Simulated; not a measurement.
**Where Se_H puts its levels in the gap of BaH2 (Pnma)**

Wanted: the transition levels of a substitutional impurity in BaH2 (Pnma), from a cell of 72 host atoms with 1 H taken out and 1 Se put in.

Calculated with an electronic-structure code; place-levels on PBEsol runs: charge-transition levels and formation energies with image-charge correction and potential alignment at the atomic sites.

### 1. Set-up

The cell holds 72 atoms: 24 Ba, 47 H and 1 Se. Its edges and angles: a = 13.286 Å, b = 12.337 Å, c = 7.708 Å, α = 90.0°, β = 90.0°, γ = 90.0°. It derives from BaH2 (space group Pnma). Nearest the centre at fractional (0.513, 0.417, 0.812): Se55 at 0.00 Å, Ba51 at 2.78 Å, Ba16 at 2.87 Å, Ba4 at 2.87 Å, Ba50 at 2.94 Å, Ba38 at 2.94 Å, H23 at 3.00 Å, H11 at 3.00 Å.

Structure file:

```xyz
72
Lattice="13.2857 0.0000 0.0000 0.0000 12.3370 0.0000 0.0000 0.0000 7.7080" Properties=species:S:1:pos:R:3 pbc="T T T"
Ba    5.0525    1.0281    2.9954
Ba    1.5903    3.0843    4.7126
Ba    1.7311    1.0281    0.8586
Ba    4.9117    3.0843    6.8494
H     3.5007    1.0281    5.2995
H     3.1422    3.0843    2.4085
H     0.1793    1.0281    6.2626
H     6.4636    3.0843    1.4455
H     2.3351    3.0843    7.1547
H     4.3078    1.0281    0.5534
H     5.6565    3.0843    4.4074
H     0.9863    1.0281    3.3007
Ba    5.0525    5.1404    2.9954
Ba    1.5903    7.1966    4.7126
Ba    1.7311    5.1404    0.8586
Ba    4.9117    7.1966    6.8494
H     3.5007    5.1404    5.2995
H     3.1422    7.1966    2.4085
H     0.1793    5.1404    6.2626
H     6.4636    7.1966    1.4455
H     2.3351    7.1966    7.1547
H     4.3078    5.1404    0.5534
H     5.6565    7.1966    4.4074
H     0.9863    5.1404    3.3007
Ba    5.0525    9.2528    2.9954
Ba    1.5903   11.3090    4.7126
Ba    1.7311    9.2528    0.8586
Ba    4.9117   11.3090    6.8494
H     3.5007    9.2528    5.2995
H     3.1422   11.3090    2.4085
H     0.1793    9.2528    6.2626
H     6.4636   11.3090    1.4455
H     2.3351   11.3090    7.1547
H     4.3078    9.2528    0.5534
H     5.6565   11.3090    4.4074
H     0.9863    9.2528    3.3007
Ba   11.6954    1.0281    2.9954
Ba    8.2332    3.0843    4.7126
Ba    8.3739    1.0281    0.8586
Ba   11.5546    3.0843    6.8494
H    10.1435    1.0281    5.2995
H     9.7850    3.0843    2.4085
H     6.8221    1.0281    6.2626
H    13.1064    3.0843    1.4455
H     8.9779    3.0843    7.1547
H    10.9506    1.0281    0.5534
H    12.2993    3.0843    4.4074
H     7.6292    1.0281    3.3007
Ba   11.6954    5.1404    2.9954
Ba    8.2332    7.1966    4.7126
Ba    8.3739    5.1404    0.8586
Ba   11.5546    7.1966    6.8494
H    10.1435    5.1404    5.2995
H     9.7850    7.1966    2.4085
Se    6.8221    5.1404    6.2626
H    13.1064    7.1966    1.4455
H     8.9779    7.1966    7.1547
H    10.9506    5.1404    0.5534
H    12.2993    7.1966    4.4074
H     7.6292    5.1404    3.3007
Ba   11.6954    9.2528    2.9954
Ba    8.2332   11.3090    4.7126
Ba    8.3739    9.2528    0.8586
Ba   11.5546   11.3090    6.8494
H    10.1435    9.2528    5.2995
H     9.7850   11.3090    2.4085
H     6.8221    9.2528    6.2626
H    13.1064   11.3090    1.4455
H     8.9779   11.3090    7.1547
H    10.9506    9.2528    0.5534
H    12.2993   11.3090    4.4074
H     7.6292    9.2528    3.3007
```

Known beforehand: the electronic dielectric constant, (4.57, 4.49, 4.71), and the static one, (10.33, 10.22, 11.39), computed on the host (DFPT, PBEsol).

The cell's shortest repeat is 7.7 Å.

### 2. What was run first

Levels follow from differences of total energies between charge states, each relaxed by itself.

Random displacements of about 0.08 Å break the site symmetry at the start, so that the relaxation can reach a distorted minimum if there is one. Forces are taken at one point at (¼, ¼, ¼). The cell holds 1 electron more than the neutral one, with a uniform background that keeps it neutral on the whole.

One state's input; the others differ in charge, spin, start and seed, and in occupations where the table says so.

Input file qm1.relax/input.yaml:

```yaml
crystal:
  lattice:
    - [6.64284372, 0.0, 0.0]
    - [0.0, 4.11234835, 0.0]
    - [0.0, 0.0, 7.70803563]
  atoms:
    - { symbol: Ba, position: [0.76059689, 0.25, 0.38860793] }
    - { symbol: Ba, position: [0.23940311, 0.75, 0.61139207] }
    - { symbol: Ba, position: [0.26059689, 0.25, 0.11139207] }
    - { symbol: Ba, position: [0.73940311, 0.75, 0.88860793] }
    - { symbol: H, position: [0.52698411, 0.25, 0.68752839] }
    - { symbol: H, position: [0.47301589, 0.75, 0.31247161] }
    - { symbol: H, position: [0.02698411, 0.25, 0.81247161] }
    - { symbol: H, position: [0.97301589, 0.75, 0.18752839] }
    - { symbol: H, position: [0.35151821, 0.75, 0.92820993] }
    - { symbol: H, position: [0.64848179, 0.25, 0.07179007] }
    - { symbol: H, position: [0.85151821, 0.75, 0.57179007] }
    - { symbol: H, position: [0.14848179, 0.25, 0.42820993] }
  supercell: [2, 3, 1]
  defects: [{ substitution: { at: 54, symbol: Se } }]
total_charge: -1
basis:
  ecutwfc: 420
  xc_grid: 2
hamiltonian:
  xc: pbesol
kpoints:
  mp_grid: { grid: [1, 1, 1], shift: [0.25, 0.25, 0.25] }
scf:
  occupations: { method: fixed }
  max_iter: 80
output:
  forces: true
  charged_corrections:
    epsilon: [4.57, 4.49, 4.71]
    static_epsilon: [10.33, 10.22, 11.39]
relax:
  f_tol: 0.03
  max_steps: 80
  random_displacement: { amplitude: 0.08, seed: 1902 }
checkpoint:
  write: "../qm1.relax.run"
  compress: false
  write_wavefunctions: true
  write_every: 100000
```

Started as:

```console
$ dft run input.yaml --threads 2 --pin off --max-ram 3768MiB --backend cpu --events-out ev --progress --plain --runs-dir out
```

The run of this state that the levels use, under PBEsol:

Input file qm1.point/input.yaml:

```yaml
crystal:
  checkpoint: "../qm1.relax.run"
  host: checkpoint
total_charge: -1
basis:
  ecutwfc: 420
  xc_grid: 2
hamiltonian:
  xc: pbesol
kpoints:
  mp_grid: { grid: [1, 1, 1], shift: [0.25, 0.25, 0.25] }
scf:
  occupations: { method: fixed }
  max_iter: 80
output:
  forces: true
  eigenvalues: true
  charged_corrections:
    epsilon: [4.57, 4.49, 4.71]
    static_epsilon: [10.33, 10.22, 11.39]
    defect_position: [0.514081, 0.416667, 0.819177]
  eigenstates: { localisation: true }
  populations: true
  band_densities: [{ bands: [v1, v1] }, { bands: [c1, c1] }]
  write_density: true
  write_potential: true
  volumetric_format: npy
checkpoint:
  read: "../qm1.relax.run"
  write: "../qm1.point.run"
  compress: false
  write_wavefunctions: false
  write_every: 100000
```

Relaxations under PBEsol at one point at (¼, ¼, ¼); times on 2 threads of Arm Neoverse V2, shared host:

```
charge  moment (μB)  occupations    outcome  steps  largest displacement against the far atoms (Å)     time
    −1            0        fixed  converged      5                                            0.21  2.1 min
     0            1        fixed  converged     15                                            0.74   16 min
```

Single points under PBEsol at one point at (¼, ¼, ¼); times on 2 threads of Arm Neoverse V2, shared host:

```
charge  moment (μB)  occupations    outcome  time
    −1            0        fixed  converged  25 s
     0            1        fixed  converged  64 s
```

Distances (Å) from Se55 to the nearest atoms after relaxation with PBEsol:

```
charge  moment (μB)       1.       2.       3.       4.       5.       6.
    −1            0  Ba 3.00  Ba 3.01  Ba 3.01  Ba 3.04  Ba 3.04   H 3.04
     0            1   H 1.92   H 3.00  Ba 3.02  Ba 3.05   H 3.06  Ba 3.12
```

### 3. place-levels, PBEsol

A charged cell interacts with its images and the background, and its potential has another zero than the host's. place-levels removes the first by a point-charge model, screened by the static dielectric constant since the ions have relaxed around the charge, and the second by comparing potentials at atoms far from the defect.

The host is a run of the defect-free crystal in the same cutoffs, grids and k-points, so that basis and sampling errors cancel in part in the differences. The host is run in a cell of 12 atoms on a matching mesh. Its band edges are searched through the zone by a band path, so the gap is smaller than, or equal to, that on the mesh. Chemical potentials are energies per atom of H (H2 molecule) and Se (trigonal (grey) selenium), run with the same functional and cutoff.

Input file levels.point.yaml:

```yaml
host:
  run: host.point.run
states: [qm1.point.run, q0_M1.point.run]
geometry_from:
  qm1.point.run: qm1.relax.run
  q0_M1.point.run: q0_M1.relax.run
  host.point.run: host.relax.run
chemical_potentials:
  H:
    energy: -15.609288
    dataset: "<sha256 of the dataset>"
  Se:
    energy: -5424.207155
    dataset: <sha256 of the dataset>
```

Started as:

```console
$ dft place-levels levels.point.yaml -- --threads 2 --pin off --max-ram 3768MiB
```

What it wrote:

```text
(0/-1) 0.380 eV above the valence edge, 2.122 eV under the conduction edge
formation energy of charge 0: -0.227 eV with the Fermi level at the valence edge
formation energy of charge -1: +0.154 eV with the Fermi level at the valence edge
  edges by pbesol, gap 2.502 eV; the host is sampled to repeats of 14.55 Å
  the defect's cells are sampled to repeats of 14.55 Å, like sampling
  charge 0: +0.000 eV for its dipole among its images, +0.014 omitted
  charge -1: -146895.2035 eV with its correction of -0.061 eV, at epsilon [10.33, 10.22, 11.39], aligned at sites: +0.2185 eV, mean over 55 atomic sites at or beyond 3.85 Å from the host's site at [0.5135, 0.4167, 0.8125] by the defect at [0.5141, 0.4167, [...]
  of states[1] (q0_M1.point.run): stability_check_not_made
  of states[0] (qm1.point.run): how wide its charge is, is not read beside other atoms or cores, and a band state would take no correction. [...]
```

Run time: 0.12 s. Hardware: 2 threads of Arm Neoverse V2, shared host.

Levels between the charges placed, in eV above the valence top:

```
        gap (eV)  (0/−1)
PBEsol      2.50    0.38
```

Corrections by state:

```
charge  moment (μB)  image terms and alignment (eV)  band filling (eV)                                  ε used  over the lowest of its charge, as the program ranks them, band filling apart (eV)
     0          1.0                           0.000                  -                                       -                                                                              0.000
    −1          0.0                          -0.061                  -  principal values (10.22, 10.33, 11.39)                                                                              0.000
```

From the program's caveats on the states, each cut to its opening words:

- charge 0 (1 μB): flagged: stability check not made
- charge −1: how wide its charge is, is not read beside other atoms or cores, and a band state would take no correction

The host's formation energy from the elements is -0.557 eV per atom; it sets how far the chemical potentials can move.

Limit set by the element alone; other compounds of these elements are not counted. Chemical potentials from the elements' reference states: Ba 0.00 eV, H -0.84 eV, Se 0.00 eV. Formation energies (Ba-rich), with the Fermi level at the valence top and at the conduction bottom (gap 2.50 eV):

```
charge  at valence top (eV)  at conduction bottom (eV)  correction included (eV)
     0                -1.06                      -1.06                      0.00
    −1                -0.68                      -3.18                     -0.06
```

Fermi level (eV), lowest formation energy (eV) and a bar from the least value:
```
     0.00      -1.06 ##############################
     0.23      -1.06 ##############################
     0.45      -1.14 #############################
     0.68      -1.36 ##########################
     0.91      -1.59 #######################
     1.14      -1.82 ###################
     1.37      -2.05 ################
     1.59      -2.27 #############
     1.82      -2.50 ##########
     2.05      -2.73 ######
     2.27      -2.96 ###
     2.50      -3.18
```

Limit set by the element alone; other compounds of these elements are not counted. Chemical potentials from the elements' reference states: H 0.00 eV, Ba -1.67 eV, Se 0.00 eV. Formation energies (H-rich), with the Fermi level at the valence top and at the conduction bottom (gap 2.50 eV):

```
charge  at valence top (eV)  at conduction bottom (eV)  correction included (eV)
     0                -0.23                      -0.23                      0.00
    −1                 0.15                      -2.35                     -0.06
```

Fermi level (eV), lowest formation energy (eV) and a bar from the least value:
```
     0.00      -0.23 ##############################
     0.23      -0.23 ##############################
     0.45      -0.30 #############################
     0.68      -0.53 ##########################
     0.91      -0.76 #######################
     1.14      -0.98 ###################
     1.37      -1.21 ################
     1.59      -1.44 #############
     1.82      -1.67 ##########
     2.05      -1.89 ######
     2.27      -2.12 ###
     2.50      -2.35
```

### 4. Outcome

- gap of the host: 2.50 eV (PBEsol)
- level (0/minus 1): 0.38 eV above the valence top
- lowest of the charges placed, just above the valence top (0.02 eV): 0
- lowest of the charges placed, just below the conduction bottom (0.02 eV): −1
- lowest formation energy at mid-gap of the charges run, Ba-rich: -1.93 eV
- lowest formation energy at mid-gap of the charges run, H-rich: -1.10 eV

What this shows: Of the charges placed (−1 and 0), the lowest changes at 0.38 eV (0/−1) above the valence top, in a gap of 2.50 eV. Charges above 0 and below −1 were not placed, so these runs say nothing of levels that involve them. States placed: 0 at 1 μB; −1 at 0 μB. Other spin states or structures, where not listed, weren't placed. Se is taken at its element; compounds, which aren't counted here, bound the chemical potentials and would shift these formation energies. The lowest formation energy (Ba-rich and H-rich) is negative across the gap, so the defect would form by itself: these chemical potentials lie beyond what competing compounds allow, or the host is unstable against it. Limits: one k-point off the zone centre stands for the whole zone; the images are only 7.7 Å apart; PBEsol makes the gap too small and tends to spread out bound carriers; spin–orbit coupling, which can matter with heavy atoms, is left out.

[Logs are printed without paths, hosts, clocks, repeated set-up lines and the standing remarks that a program may print on its own settings, such as how far it seeks lower states.]

[Hosts, paths, dates, database ids (printed as entryN), source tags and the programs' standing remarks are cut or masked in the printed files.]

[Where a table of states has a column of steps, it counts the stored structures, which are thinned; the runs took as many ionic steps or more.]

[A defect's name tells the site on which it was built; relaxed atoms can leave that site.]

[For some hosts the program warned that the k-mesh of the response run may be too coarse for force constants and the static dielectric constant; such warnings are not shown here.]
